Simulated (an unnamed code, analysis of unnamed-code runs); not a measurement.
Entries from a set of simulations; values are calculated unless marked as measured.

```cif
data_la12s25
_symmetry_space_group_name_H-M 'P 1'
_symmetry_Int_Tables_number 1
_cell_length_a 8.2155
_cell_length_b 12.4476
_cell_length_c 8.2263
_cell_angle_alpha 90.000
_cell_angle_beta 90.083
_cell_angle_gamma 90.000
_cell_volume 841.24
loop_
_atom_site_label
_atom_site_type_symbol
_atom_site_fract_x
_atom_site_fract_y
_atom_site_fract_z
_atom_site_occupancy
La1 La 0.71958 0.09793 0.37713 1
La2 La 0.27101 0.26328 0.12259 1
La3 La 0.26875 0.23475 0.63252 1
La4 La 0.71315 0.06924 0.87533 1
S5 S 0.99233 0.12098 0.10826 1
S6 S 0.99036 0.28008 0.39116 1
S7 S 0.98675 0.21642 0.89527 1
S8 S 0.99854 0.05228 0.61643 1
S9 S 0.36188 0.09186 0.38425 1
S10 S 0.62765 0.25230 0.12477 1
S11 S 0.62666 0.24505 0.62711 1
S12 S 0.35786 0.08384 0.88040 1
La13 La 0.71691 0.42740 0.36395 1
La14 La 0.27054 0.60030 0.11813 1
La15 La 0.26190 0.55331 0.59932 1
La16 La 0.70988 0.40077 0.86877 1
S17 S 0.99582 0.44587 0.10372 1
S18 S 0.98223 0.60774 0.37361 1
S19 S 0.98916 0.53982 0.89032 1
S20 S 0.99290 0.37889 0.60242 1
S21 S 0.36309 0.41646 0.35663 1
S22 S 0.62800 0.58484 0.11427 1
S23 S 0.62300 0.57503 0.61927 1
S24 S 0.35489 0.40994 0.86674 1
La25 La 0.70742 0.76062 0.36530 1
La26 La 0.25678 0.94376 0.15123 1
La27 La 0.27826 0.90479 0.63936 1
La28 La 0.75168 0.72629 0.85620 1
S29 S 0.99685 0.78422 0.10297 1
S30 S 0.99393 0.95189 0.40870 1
S31 S 0.99384 0.89147 0.89996 1
S32 S 0.98992 0.70695 0.58173 1
S33 S 0.35329 0.75250 0.37736 1
S34 S 0.63214 0.93185 0.14470 1
S35 S 0.63376 0.91056 0.62365 1
S36 S 0.27885 0.71403 0.82353 1
S37 S 0.44067 0.80544 0.95562 1
_calc_subject 'A hop of S in LaS2 (P2_1/c), charge 0'
_calc_method 'plane-wave PAW DFT, r2SCAN; relaxation of all atoms of a defect supercell (and 3 further levels or steps)'
_calc_program 'unnamed code and analysis of the unnamed code runs 0.2.0'
_calc_settings_of_one_run 'cutoff 500 eV, 1×1×1 k-mesh, hop length ideal 2.34356 Å'
_calc_cost '7 runs, 25 min in all on 4 threads of Arm Neoverse V1, shared host (the runs of this entry)'
_calc_notes 'One k-point samples the zone, so gaps and level spacings can miss the band edges. Keep in mind: one k-point off the zone centre stands for the whole zone; periodic copies of the defect are only 8.2 Å apart; spin–orbit coupling, which can matter with heavy atoms, is left out.'
_calc_barrier_forward '1.10 eV (in doubt, see below)'
_calc_barrier_backward '1.10 eV'
_calc_end_less_start '0.00 eV'
_calc_hop_length '3.30 Å'
_calc_band_iterations_as_the_log_counts_them '10'
_calc_barrier_from_single_points_r2scan_denser_k_mesh '1.09 eV (in doubt, see below)'
```

[Logs are printed without paths, hosts, clocks, repeated set-up lines and the standing remarks that a program may print on its own settings, such as how far it seeks lower states.]

[Hosts, paths, dates, database ids (printed as entryN), source tags and the programs' standing remarks are cut or masked in the printed files.]
